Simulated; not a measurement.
**CaO (Fm-3m): Ti_Ca, q = +1**

Aim: the structure, spin and electronic states of Ti_Ca in CaO (Fm-3m) with charge +1. The model is a cell of 54 host atoms with 1 Ca taken out and 1 Ti put in.

Main program and level: unnamed code; plane-wave PAW DFT, r2SCAN; relaxation and single points of a defect supercell at fixed charge in a uniform background.

## 1. The structure

The cell holds 54 atoms: 26 Ca, 27 O and 1 Ti. Its edges and angles: a = 10.173 Å, b = 10.173 Å, c = 10.173 Å, α = 60.0°, β = 60.0°, γ = 60.0°. It derives from CaO (space group Fm-3m). Nearest the centre at fractional (0.667, 0.667, 0.333): Ti51 at 0.00 Å, O28 at 2.40 Å, O44 at 2.40 Å, O32 at 2.40 Å, O34 at 2.40 Å, O46 at 2.40 Å, O50 at 2.40 Å, Ca21 at 3.39 Å. The cell carries charge +1.

The host's dielectric constants go in as inputs: 3.85 for the electrons alone, 16.67 with the ions, computed on the host (DFPT, PBEsol, on the r2SCAN cell), and a cell off the functional's own equilibrium shifts the ionic part.

The cell's shortest repeat is 10.2 Å.

The run is spin-polarised, with the moment locked to 1 μB.

## 2. Relaxation, r2SCAN

Each atom starts 0.05 Å or so off its site in a random direction: a symmetric start keeps its symmetry, and would miss off-centre moves and Jahn–Teller distortions. Forces are taken at one point at (¼, ¼, ¼). The cell holds 1 electron fewer than the neutral one, with a uniform background that keeps it neutral on the whole. The electron count is odd, so at least one spin is unpaired; this run locks the moment at 1 μB.

qp1_M1.relax/input.yaml reads:

```yaml
crystal:
  lattice:
    - [0.0, 7.19307716, 7.19307716]
    - [7.19307716, 0.0, 7.19307716]
    - [7.19307716, 7.19307716, 0.0]
  atoms:
    - { symbol: Ca, position: [0.0, 0.0, 0.0] }
    - { symbol: O, position: [0.16666667, 0.16666667, 0.16666667] }
    - { symbol: Ca, position: [0.0, 0.0, 0.33333333] }
    - { symbol: O, position: [0.16666667, 0.16666667, 0.5] }
    - { symbol: Ca, position: [0.0, 0.0, 0.66666667] }
    - { symbol: O, position: [0.16666667, 0.16666667, 0.83333333] }
    - { symbol: Ca, position: [0.0, 0.33333333, 0.0] }
    - { symbol: O, position: [0.16666667, 0.5, 0.16666667] }
    - { symbol: Ca, position: [0.0, 0.33333333, 0.33333333] }
    - { symbol: O, position: [0.16666667, 0.5, 0.5] }
    - { symbol: Ca, position: [0.0, 0.33333333, 0.66666667] }
    - { symbol: O, position: [0.16666667, 0.5, 0.83333333] }
    - { symbol: Ca, position: [0.0, 0.66666667, 0.0] }
    - { symbol: O, position: [0.16666667, 0.83333333, 0.16666667] }
    - { symbol: Ca, position: [0.0, 0.66666667, 0.33333333] }
    - { symbol: O, position: [0.16666667, 0.83333333, 0.5] }
    - { symbol: Ca, position: [0.0, 0.66666667, 0.66666667] }
    - { symbol: O, position: [0.16666667, 0.83333333, 0.83333333] }
    - { symbol: Ca, position: [0.33333333, 0.0, 0.0] }
    - { symbol: O, position: [0.5, 0.16666667, 0.16666667] }
    - { symbol: Ca, position: [0.33333333, 0.0, 0.33333333] }
    - { symbol: O, position: [0.5, 0.16666667, 0.5] }
    - { symbol: Ca, position: [0.33333333, 0.0, 0.66666667] }
    - { symbol: O, position: [0.5, 0.16666667, 0.83333333] }
    - { symbol: Ca, position: [0.33333333, 0.33333333, 0.0] }
    - { symbol: O, position: [0.5, 0.5, 0.16666667] }
    - { symbol: Ca, position: [0.33333333, 0.33333333, 0.33333333] }
    - { symbol: O, position: [0.5, 0.5, 0.5] }
    - { symbol: Ca, position: [0.33333333, 0.33333333, 0.66666667] }
    - { symbol: O, position: [0.5, 0.5, 0.83333333] }
    - { symbol: Ca, position: [0.33333333, 0.66666667, 0.0] }
    - { symbol: O, position: [0.5, 0.83333333, 0.16666667] }
    - { symbol: Ca, position: [0.33333333, 0.66666667, 0.33333333] }
    - { symbol: O, position: [0.5, 0.83333333, 0.5] }
    - { symbol: Ca, position: [0.33333333, 0.66666667, 0.66666667] }
    - { symbol: O, position: [0.5, 0.83333333, 0.83333333] }
    - { symbol: Ca, position: [0.66666667, 0.0, 0.0] }
    - { symbol: O, position: [0.83333333, 0.16666667, 0.16666667] }
    - { symbol: Ca, position: [0.66666667, 0.0, 0.33333333] }
    - { symbol: O, position: [0.83333333, 0.16666667, 0.5] }
    - { symbol: Ca, position: [0.66666667, 0.0, 0.66666667] }
    - { symbol: O, position: [0.83333333, 0.16666667, 0.83333333] }
    - { symbol: Ca, position: [0.66666667, 0.33333333, 0.0] }
    - { symbol: O, position: [0.83333333, 0.5, 0.16666667] }
    - { symbol: Ca, position: [0.66666667, 0.33333333, 0.33333333] }
    - { symbol: O, position: [0.83333333, 0.5, 0.5] }
    - { symbol: Ca, position: [0.66666667, 0.33333333, 0.66666667] }
    - { symbol: O, position: [0.83333333, 0.5, 0.83333333] }
    - { symbol: Ca, position: [0.66666667, 0.66666667, 0.0] }
    - { symbol: O, position: [0.83333333, 0.83333333, 0.16666667] }
    - { symbol: Ti, position: [0.66666667, 0.66666667, 0.33333333], spin: 1.0 }
    - { symbol: O, position: [0.83333333, 0.83333333, 0.5] }
    - { symbol: Ca, position: [0.66666667, 0.66666667, 0.66666667] }
    - { symbol: O, position: [0.83333333, 0.83333333, 0.83333333] }
  host:
    repeats: [3, 3, 3]
    atoms:
      - { symbol: Ca, position: [0.0, 0.0, 0.0] }
      - { symbol: O, position: [0.5, 0.5, 0.5] }
total_charge: 1
basis:
  ecutwfc: 500
  xc_grid: 2
hamiltonian:
  xc: r2scan
  pseudopotentials: { kind: paw, paw: { folder: soft_1 } }
kpoints:
  mp_grid: { grid: [1, 1, 1], shift: [0.25, 0.25, 0.25] }
magnetization:
  spin_polarized: true
  initial_magnetization: 1
  spin_locking: { lock_magnetization: hard }
scf:
  occupations: { method: fixed }
  max_iter: 60
output:
  forces: true
  charged_corrections:
    epsilon: 3.85
    static_epsilon: 16.67
    defect_position: [0.666667, 0.666667, 0.333333]
relax:
  f_tol: 0.02
  max_steps: 80
  random_displacement: { amplitude: 0.05, seed: 6071 }
checkpoint:
  write: "../qp1_M1.relax.run"
  compress: false
  write_wavefunctions: true
  write_every: 100000
```

On the command line:

```
$ dft run input.yaml --threads 4 --pin off --max-ram 15073MiB --backend cpu --events-out ev --progress --plain --runs-dir out
```

Numbers of over 12 decimals in the logs are rounded to 6 here.

The log of the run:

```text
[... repeated set-up lines and file paths are left out, and long positions are rounded to six places ...]
Warning: This run holds its total moment fixed (magnetization.spin_locking.lock_magnetization: hard) and mixes its density by anderson or broyden (scf.mixing.algorithm, typed or taken by auto). [...]
Engine: dft, x86_64-unknown-linux-gnu
Pseudopotentials: kind: paw
Pseudopotential: Ca, paw, valence charge 10, recommended cutoff 500 eV (meta_gga), soft_1/Ca.paw
Pseudopotential: O, paw, valence charge 6, recommended cutoff 500 eV (meta_gga), soft_1/O.paw
Pseudopotential: Ti, paw, valence charge 12, recommended cutoff 500 eV (meta_gga), soft_1/Ti.paw
Functional definition: r2SCAN
  parameter k0 = 0.174
  parameter k1 = 0.065
  parameter a1 = 4.9479
  exchange = r2scan_x(k0 = k0, k1 = k1, a1 = a1)
  correlation = r2scan_c
Crystal: 54 atoms, lattice volume = 744.345 Å³
Basis set: ecut = 500 eV, 18883 PW (Γ), exchange–correlation on 150×150×150 points (8 copies of the dense FFT grid, shifted against one another)
Bands: 271, of which v1, the nominal top of the filled ones, is band 217 counted from 1 (216 counted from 0)
Symmetry: 1 space group operations
k-points: 1
Non-local potential: Ca, projectors of the file, l = 0: 3, l = 1: 2, l = 2: 2
Non-local potential: O, projectors of the file, l = 0: 2, l = 1: 2, l = 2: 1
Non-local potential: Ti, projectors of the file, l = 0: 3, l = 1: 2, l = 2: 3, l = 3: 1
PAW form: soft (Blöchl's): semilocal exchange-correlation on the pseudo side does not see the compensation charge
PAW frozen core: Ca, regenerated for the run's functional (the file was generated under x = pbe(κ = 0.804, μ = 0.219515), c = pbe(β = 0.066725))
PAW frozen core: O, regenerated for the run's functional (the file was generated under x = pbe(κ = 0.804, μ = 0.219515), c = pbe(β = 0.066725))
PAW frozen core: Ti, regenerated for the run's functional (the file was generated under x = pbe(κ = 0.804, μ = 0.219515), c = pbe(β = 0.066725))
PAW one-centre angular grid: Ca, 302 points (default); XC on 160 Gauss nodes
PAW one-centre angular grid: O, 302 points (default); XC on 160 Gauss nodes
PAW one-centre angular grid: Ti, 590 points (default); XC on 160 Gauss nodes
Initial density: superposition of atomic densities (chi_scale 0.1, normalization cell, long waves kept (reshape's long-wave potential 0.12 eV rms))
Starting moments: Σ|m| = 1 μB on 1 of 54 sites
Initial wavefunctions: pseudopotential atomic-orbital guess
Functional: x = r2scan, c = r2scan; τ floored in thin density (d = 2e-4 eV/Å³)
SCF iter   1: F=—  HF=-65336.636737 eV  |F-HF|=—  |Δ(HF+E_count)|=         —  Δρ=4.73e-2 (↑4.73e-2 ↓4.25e-2)  dr2=6.83e1  dr2_τ=4.08e-1  dr2_m=5.13e-1  M=1.000 μB ∫|m|=1.149 μB  β_m=1.20  ethr=3.10e-3  ⟨swp⟩=6.5  Hψ=1982  notcnv=0  defer=107
preconditioner: auto → Resta (q_TF=auto, 2.493 Å⁻¹)  ε∞=3.1  [insulator: Δε(μ)=0.046 eV  Ē_g=17.951 eV  n_scr=180 (ndim 8)  ℏωp=26.3 eV  f_vac=0.000  ε∞_Penn≈3.1]
spin=Collinear: Resta preconditioning applied to the charge; magnetization (m = ρ↑ − ρ↓) channel mixes plain (no charge-response kernel on spin).
SCF iter   2: F=—  HF=-65328.958511 eV  |F-HF|=—  |Δ(HF+E_count)|=    7.68e0  Δρ=2.42e-2 (↑2.42e-2 ↓2.09e-2)  dr2=1.27e1  dr2_τ=2.60e-1  dr2_m=6.17e-1  M=1.000 μB ∫|m|=1.257 μB  β_m=1.20  ethr=3.10e-3  ⟨swp⟩=5.0  Hψ=1600  notcnv=0  defer=102  κ⁻¹=1.0e0(r=1)
SCF iter   3: F=—  HF=-65328.563904 eV  |F-HF|=—  |Δ(HF+E_count)|=   3.95e-1  Δρ=1.37e-2 (↑1.33e-2 ↓1.37e-2)  dr2=5.77e0  dr2_τ=5.68e-2  dr2_m=5.43e-2  M=1.000 μB ∫|m|=1.215 μB  β_m=1.20  ethr=2.94e-3  ⟨swp⟩=2.0  Hψ=955  notcnv=0  defer=100  κ⁻¹=8.0e-2(r=2)
SCF iter   4: F=—  HF=-65329.455852 eV  |F-HF|=—  |Δ(HF+E_count)|=   8.92e-1  Δρ=7.88e-3 (↑7.84e-3 ↓7.88e-3)  dr2=1.94e0  dr2_τ=2.40e-2  dr2_m=4.53e-3  M=1.000 μB ∫|m|=1.191 μB  β_m=1.20  ethr=1.33e-3  ⟨swp⟩=2.5  Hψ=925  notcnv=0  defer=105  κ⁻¹=2.1e-2(r=3)
SCF iter   5: F=—  HF=-65330.007779 eV  |F-HF|=—  |Δ(HF+E_count)|=   5.52e-1  Δρ=3.29e-3 (↑3.29e-3 ↓3.27e-3)  dr2=1.98e-1  dr2_τ=5.10e-3  dr2_m=1.19e-3  M=1.000 μB ∫|m|=1.206 μB  β_m=1.20  ethr=4.48e-4  ⟨swp⟩=3.0  Hψ=955  notcnv=0  defer=104  κ⁻¹=2.1e-3(r=4)
SCF iter   6: F=—  HF=-65330.042475 eV  |F-HF|=—  |Δ(HF+E_count)|=   3.47e-2  Δρ=2.15e-3 (↑2.15e-3 ↓2.09e-3)  dr2=7.53e-2  dr2_τ=1.98e-3  dr2_m=3.83e-4  M=1.000 μB ∫|m|=1.203 μB  β_m=1.20  ethr=4.58e-5  ⟨swp⟩=2.5  Hψ=517  notcnv=0  defer=105  κ⁻¹=6.1e-4(r=5)
SCF iter   7: F=—  HF=-65330.065612 eV  |F-HF|=—  |Δ(HF+E_count)|=   2.31e-2  Δρ=6.81e-4 (↑6.81e-4 ↓5.06e-4)  dr2=5.13e-3  dr2_τ=1.38e-4  dr2_m=3.11e-4  M=1.000 μB ∫|m|=1.202 μB  β_m=1.20  ethr=1.74e-5  ⟨swp⟩=3.0  Hψ=883  notcnv=0  defer=105  κ⁻¹=8.3e-5(r=6)
SCF iter   8: F=—  HF=-65330.069803 eV  |F-HF|=—  |Δ(HF+E_count)|=   4.19e-3  Δρ=4.73e-4 (↑4.73e-4 ↓3.33e-4)  dr2=1.74e-3  dr2_τ=5.15e-5  dr2_m=5.77e-5  M=1.000 μB ∫|m|=1.201 μB  β_m=1.20  ethr=1.19e-6  ⟨swp⟩=2.5  Hψ=931  notcnv=0  defer=105  κ⁻¹=8.9e-6(r=7)
SCF iter   9: F=—  HF=-65330.070972 eV  |F-HF|=—  |Δ(HF+E_count)|=   1.17e-3  Δρ=4.30e-4 (↑4.30e-4 ↓2.74e-4)  dr2=1.33e-3  dr2_τ=2.61e-5  dr2_m=5.29e-5  M=1.000 μB ∫|m|=1.201 μB  β_m=1.20  ethr=4.02e-7  ⟨swp⟩=2.0  Hψ=879  notcnv=0  defer=105  κ⁻¹=1.6e-6(r=8)
SCF iter  10: F=—  HF=-65330.072486 eV  |F-HF|=—  |Δ(HF+E_count)|=   1.51e-3  Δρ=4.02e-4 (↑4.02e-4 ↓2.28e-4)  dr2=1.13e-3  dr2_τ=1.18e-5  dr2_m=5.39e-5  M=1.000 μB ∫|m|=1.200 μB  β_m=1.20  ethr=3.06e-7  ⟨swp⟩=3.0  Hψ=881  notcnv=0  defer=105  κ⁻¹=2.7e-6(r=8)
SCF iter  11: F=—  HF=-65330.072912 eV  |F-HF|=—  |Δ(HF+E_count)|=   4.26e-4  Δρ=3.96e-4 (↑3.96e-4 ↓2.29e-4)  dr2=1.10e-3  dr2_τ=1.12e-5  dr2_m=4.91e-5  M=1.000 μB ∫|m|=1.199 μB  β_m=1.20  ethr=2.60e-7  ⟨swp⟩=2.0  Hψ=879  notcnv=0  defer=105  κ⁻¹=1.4e-6(r=8)
SCF iter  12: F=—  HF=-65330.073990 eV  |F-HF|=—  |Δ(HF+E_count)|=   1.08e-3  Δρ=3.73e-4 (↑3.73e-4 ↓2.24e-4)  dr2=1.01e-3  dr2_τ=9.93e-6  dr2_m=4.05e-5  M=1.000 μB ∫|m|=1.197 μB  β_m=1.20  ethr=2.55e-7  ⟨swp⟩=3.0  Hψ=881  notcnv=0  defer=105  κ⁻¹=1.8e-6(r=8)
SCF iter  13: F=—  HF=-65330.076508 eV  |F-HF|=—  |Δ(HF+E_count)|=   2.52e-3  Δρ=3.21e-4 (↑3.21e-4 ↓1.85e-4)  dr2=6.91e-4  dr2_τ=9.81e-6  dr2_m=6.09e-5  M=1.000 μB ∫|m|=1.194 μB  β_m=1.20  ethr=2.33e-7  ⟨swp⟩=4.0  Hψ=1319  notcnv=0  defer=105  κ⁻¹=1.2e-5(r=8)
SCF iter  14: F=—  HF=-65330.075229 eV  |F-HF|=—  |Δ(HF+E_count)|=   1.28e-3  Δρ=3.61e-4 (↑3.61e-4 ↓1.66e-4)  dr2=6.09e-4  dr2_τ=1.65e-5  dr2_m=1.75e-4  M=1.000 μB ∫|m|=1.196 μB  β_m=1.20  ethr=1.60e-7  ⟨swp⟩=3.5  Hψ=1390  notcnv=0  defer=105  κ⁻¹=1.7e-5(r=8)
[...]
SCF iter   1: F=—  HF=-65331.982151 eV  |F-HF|=—  |Δ(HF+E_count)|=         —  Δρ=2.36e-4 (↑2.36e-4 ↓2.22e-4)  dr2=1.30e-3  dr2_τ=4.46e-3  dr2_m=1.22e-5  M=1.000 μB ∫|m|=1.146 μB  β_m=1.20  ethr=2.87e-6  ⟨swp⟩=5.0  Hψ=1183  notcnv=0  defer=105
SCF iter   2: F=—  HF=-65331.986960 eV  |F-HF|=—  |Δ(HF+E_count)|=   4.81e-3  Δρ=1.49e-4 (↑1.48e-4 ↓1.49e-4)  dr2=6.02e-4  dr2_τ=1.06e-5  dr2_m=2.09e-7  M=1.000 μB ∫|m|=1.146 μB  β_m=1.20  ethr=3.01e-7  ⟨swp⟩=2.0  Hψ=1017  notcnv=0  defer=105  κ⁻¹=1.0e0(r=1)
SCF iter   3: F=—  HF=-65331.986837 eV  |F-HF|=—  |Δ(HF+E_count)|=   1.23e-4  Δρ=8.22e-5 (↑8.22e-5 ↓8.11e-5)  dr2=1.71e-4  dr2_τ=3.25e-6  dr2_m=1.11e-7  M=1.000 μB ∫|m|=1.146 μB  β_m=1.20  ethr=1.39e-7  ⟨swp⟩=2.0  Hψ=545  notcnv=0  defer=105  κ⁻¹=3.1e-2(r=2)
SCF iter   4: F=—  HF=-65331.986824 eV  |F-HF|=—  |Δ(HF+E_count)|=   1.28e-5  Δρ=2.91e-5 (↑2.90e-5 ↓2.91e-5)  dr2=1.57e-5  dr2_τ=4.75e-7  dr2_m=1.49e-8  M=1.000 μB ∫|m|=1.146 μB  β_m=1.20  ethr=3.94e-8  ⟨swp⟩=2.0  Hψ=809  notcnv=0  defer=96  κ⁻¹=1.1e-3(r=3)
SCF iter   5: F=—  HF=-65331.988269 eV  |F-HF|=—  |Δ(HF+E_count)|=   1.44e-3  Δρ=1.38e-5 (↑1.38e-5 ↓1.38e-5)  dr2=3.49e-6  dr2_τ=1.08e-7  dr2_m=7.61e-9  M=1.000 μB ∫|m|=1.146 μB  β_m=1.20  ethr=3.63e-9  ⟨swp⟩=2.0  Hψ=642  notcnv=0  defer=96  κ⁻¹=3.0e-4(r=4)
SCF iter   6: F=—  HF=-65331.988269 eV  |F-HF|=—  |Δ(HF+E_count)|=   5.70e-7  Δρ=4.81e-6 (↑4.81e-6 ↓4.65e-6)  dr2=3.04e-7  dr2_τ=1.41e-8  dr2_m=2.93e-9  M=1.000 μB ∫|m|=1.146 μB  β_m=1.20  ethr=8.07e-10  ⟨swp⟩=2.0  Hψ=768  notcnv=0  defer=96  κ⁻¹=4.7e-5(r=5)
SCF iter   7: F=-65331.988270 eV  HF=-65331.988270 eV  |F-HF|=6.96e-8  |Δ(HF+E_count)|=   1.87e-7  Δρ=3.05e-6 (↑3.02e-6 ↓3.05e-6)  dr2=9.11e-8  dr2_τ=4.88e-9  dr2_m=5.58e-10  M=1.000 μB ∫|m|=1.146 μB  ethr=2.31e-11  ⟨swp⟩=3.0  Hψ=1416  notcnv=0
SCF 10 converged in 7 iterations: F = -65331.988270 eV  dr2 = 9.11e-8
relax step  10: F+E_penalty+E_count = -65331.98826965 eV  Δ(F+E_penalty+E_count) = -1.204e-3 eV  max|allowed force component| = 6.413e-3 eV/Å  Δτ_max = 0.0078 Å  (7 SCF iters, accepted)
NSCF: frozen V_eff on 1 k-points
the band table was solved once a step of the walk had ended and its energy, with any forces and stress, was formed, with the checks that follow a solve (2468 applications of the Hamiltonian). They found nothing against the state; [...]
iter 1 solved again at ethr=2.10e-11 eV; its pass at ethr=3.10e-3 eV (dr2=9.11e-8 eV) is discarded
SCF iter   1: F=—  HF=-65331.988270 eV  |F-HF|=—  |Δ(HF+E_count)|=         —  Δρ=3.05e-6 (↑3.02e-6 ↓3.05e-6)  dr2=9.11e-8  dr2_τ=4.89e-9  dr2_m=5.58e-10  M=1.000 μB ∫|m|=1.146 μB  β_m=1.20  ethr=2.10e-11  ⟨swp⟩=1.0  Hψ=1506  notcnv=0
SCF iter   2: F=-65331.988270 eV  HF=-65331.988270 eV  |F-HF|=4.52e-8  |Δ(HF+E_count)|=   3.34e-8  Δρ=2.26e-6 (↑2.26e-6 ↓2.20e-6)  dr2=5.22e-8  dr2_τ=2.57e-9  dr2_m=1.07e-10  M=1.000 μB ∫|m|=1.146 μB  ethr=2.10e-11  ⟨swp⟩=2.0  Hψ=983  notcnv=0
SCF 11 converged in 2 iterations: F = -65331.988270 eV  dr2 = 5.22e-8
NSCF: frozen V_eff on 1 k-points
the band table was solved once a step of the walk had ended and its energy, with any forces and stress, was formed, with the checks that follow a solve (1752 applications of the Hamiltonian). They found nothing against the state; [...]
SCF converged after 2 iterations
Stability not checked: this state was not tested for a lower state beside it, because the mixer in use, unlike msr1, does not test its closes by its own steps (another_mixer; see scf.mixing.algorithm and scf.lower_state_search)
Magnetization: 1.0000 μB (217.0000 up, 216.0000 down)
Absolute magnetization: 1.1429 μB (∫|ρ↑−ρ↓|, with the PAW one-centre terms)
Spin contamination: 0.0044 ħ² per cell (⟨S²⟩ above its minimum at these occupations)
Per-site moments (μB) at R_I (Å): [(-1.8523800884219544e-5, 0.968298), (-0.000182142, 0.985395), (0.000139983, 0.988817), [... 51 left out ...]
Free energy (F): -65331.988270 eV
Harris-Foulkes:  -65331.988270 eV  (|F-HF|=4.52e-8)
Internal energy: -65331.988270 eV  (E = F + TS)
E sigma→0 (E₀):  -65331.988270 eV
Fermi energy:    10.223156 (↑ 10.223156, ↓ 7.382650) eV
--- Per-component energies (eV) ---
  E_band       = -3155.052292
  E_kinetic    = 11521.258867
  E_local      = -24546.337916  (includes V_loc(G=0)·N_el)
  E_nonlocal   = 3781.407562
  E_hartree    = 8236.198936
  E_xc         = -5377.566787
  E_vxc        = -7659.534137  (∫ρ·V_xc dr)
  E_paw        = -28142.238845  (= ΣΔE_a)
  E_vpaw       = -3195.919359  (= ΣTr[D̂ρ^β])
  E_aug_tail   = 0.007179  (compensation charges beyond the density's cutoff)
  E_vtau       = 471.668221  (kinetic-family band-sum trace: ∫τ·v_τ [+ j·A + Jᵃ·Aᵃ] dr)
  E_ewald      = -30797.864096
  E_core_change = -6.853171  (= ΣΔE_core)
  E_smearing   = -0.000000  (= −TS)
  E_closure    = -0.000000  (closes the sum)
  E_deformation_potential = 19.260106  (in the stress; not in F)
  Σ components = -65331.988270   (vs F -65331.988270, Δ=0.00e0)
--- Forces (eV/Å), atoms counted from 1 ---
  atom   1  Ca     0.00244985     0.00098048     0.00543655
  atom   2  O      0.00126402     0.00146870    -0.00141782
  [... 25 atoms left out ...]
  atom  28  O      0.00190109     0.00194095    -0.00149299
  [... 3 atoms left out ...]
  atom  32  O     -0.00083159    -0.00014271     0.00024399
  atom  33  Ca     0.00025352     0.00084590     0.00110188
  atom  34  O     -0.00150495    -0.00036274    -0.00462102
  atom  35  Ca    -0.00075106     0.00050949    -0.00241935
  [... 8 atoms left out ...]
  atom  44  O      0.00208245     0.00124304     0.00220014
  atom  45  Ca    -0.00461454     0.00147957    -0.00130654
  atom  46  O      0.00080216     0.00238032    -0.00026373
  [... 3 atoms left out ...]
  atom  50  O     -0.00411608    -0.00087419    -0.00097852
  atom  51  Ti    -0.00100283     0.00055683    -0.00410375
  [... 3 atoms left out ...]
  max |Σ_I F_I| component: 5.13e-2 eV/Å
--- Charged-cell corrections in eV (Makov–Payne, q = +1.000 e, ε = 16.670) ---
  F (periodic)     = -65331.988270  (uncorrected; the corrections below are reported, never added to it)
  E_corr1          = +0.137647  (monopole, q²α_M/2εL)
  F Makov-Payne    = -65331.850622  (F + E_corr1; no measured alignment; for a localised charge, not one spread in a band: unchecked)
  no potential alignment in this run, which stands beside a crystal: run the host's input off dft write-host-input, and read the two finished runs by dft place-levels (neither reads a slab, a wire or a sheet, whose cell leaves a vacuum)
--- Band table (eV) ---
  k-point 0 ↑: bands = ["-50.1957", "-31.7776", "-31.7702", "-31.6535", [... 263 left out ...] "15.6196", "15.7602", "15.8031", "15.8326"]
  k-point 0 ↓: bands = ["-49.2366", "-31.7775", "-31.7702", "-31.6522", [... 263 left out ...] "15.6259", "15.7689", "15.8120", "15.8416"]
--- Relaxed structure (10 steps of the walk, 9 accepted, 0 SCFs on fresh bases) ---
  F+E_penalty+E_count = -65331.98826965 eV   max|allowed force component| = 6.413e-3 eV/Å
  atoms:
    - { symbol: Ca, position: [0.003567, 0.002785, -0.003130] }
    - { symbol: O, position: [0.166718, 0.165876, 0.165943] }
    [... 25 atoms left out ...]
    - { symbol: O, position: [0.524679, 0.523964, 0.475852] }
    [... 3 atoms left out ...]
    - { symbol: O, position: [0.510025, 0.822627, 0.177059] }
    - { symbol: Ca, position: [0.334296, 0.667481, 0.332145] }
    - { symbol: O, position: [0.510009, 0.822651, 0.490514] }
    - { symbol: Ca, position: [0.334318, 0.667489, 0.666182] }
    [... 8 atoms left out ...]
    - { symbol: O, position: [0.823362, 0.509277, 0.177066] }
    - { symbol: Ca, position: [0.668268, 0.333558, 0.332175] }
    - { symbol: O, position: [0.823274, 0.509330, 0.490361] }
    [... 3 atoms left out ...]
    - { symbol: O, position: [0.808693, 0.808001, 0.191654] }
    - { symbol: Ti, position: [0.666759, 0.665927, 0.333751] }
    [... 3 atoms left out ...]
```

The job ended after 4.8 min (4 threads of Intel Xeon Platinum 8559C (Emerald Rapids), shared host; peak memory 3.3 GiB; 18 min of CPU time).

(Continued in part 2 of 2.)

[Logs are printed without paths, hosts, clocks, repeated set-up lines and the standing remarks that a program may print on its own settings, such as how far it seeks lower states.]

[Hosts, paths, dates, database ids (printed as entryN), source tags and the programs' standing remarks are cut or masked in the printed files.]

[A defect's name tells the site on which it was built; relaxed atoms can leave that site.]

[For some hosts the program warned that the k-mesh of the response run may be too coarse for force constants and the static dielectric constant; such warnings are not shown here.]
